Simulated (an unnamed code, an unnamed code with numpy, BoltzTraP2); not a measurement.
Records of electronic-structure calculations.

```
! title: ZnCdS2: polar coupling, polarons and model mobilities
! method: DFT LDA, scalar-relativistic, plane waves, PAW
! program: the unnamed code and the unnamed code with numpy post-processing
! settings of one run: cutoff 420 eV, 9×9×4 k-mesh, fixed occupations
! cost: 3 runs, 2.9 min in all on 2 threads of Intel Xeon 6975P-C (Granite Rapids), shared host (the runs of this entry)
! notes: The continuum model cannot tell whether a carrier traps itself on a few atoms, as holes do in many halides and oxides. Two models stand side by side: the polaron model dresses the carrier and counts polar modes alone, while the relaxation-time model keeps the bare mass and adds acoustic and impurity scattering, so their mobilities need not agree. Hellwarth’s formula also reads low where kT is well under the phonon energy, by about 3kT/2ħω. These are closed-form models on parabolic, isotropic bands, good for trends. They leave out intervalley, optical deformation and piezoelectric scattering, so where polar coupling is weak the mobilities can be several times too high, for holes up to ten times. [rest of the remark cut]
! electron polaron: α = 0.343, binding 13.7 meV, Hellwarth mobility (polar modes) 736 cm²/Vs at 300 K
! hole polaron: α = 0.962, binding 38.6 meV, Hellwarth mobility (polar modes) 29.5 cm²/Vs at 300 K
! electron mobility, model, 300 K, 1e17 cm⁻³: 751 cm²/Vs
! electron hydrogenic level: 22.5 meV, effective-mass donor or acceptor, conductivity mass and static constant
! electron bohr radius: 34.9 Å
! Fröhlich estimate of the gap shift: -51.5 meV, zero-point, weak-coupling estimate
CELL_PARAMETERS angstrom
3.88570 0.00000 0.00000
-1.94285 3.36511 0.00000
0.00000 0.00000 6.45686
ATOMIC_POSITIONS crystal
Zn 0.00000 0.00000 0.99910
Cd 0.33333 0.66667 0.50770
S 0.33333 0.66667 0.89173
S 0.00000 0.00000 0.35347
```

[Launcher and loader lines and one remark on files are left out of these logs.]

[Logs are printed without paths, hosts, clocks, repeated set-up lines and the standing remarks that a program may print on its own settings, such as how far it seeks lower states.]

[Hosts, paths, dates, database ids (printed as entryN), source tags and the programs' standing remarks are cut or masked in the printed files.]
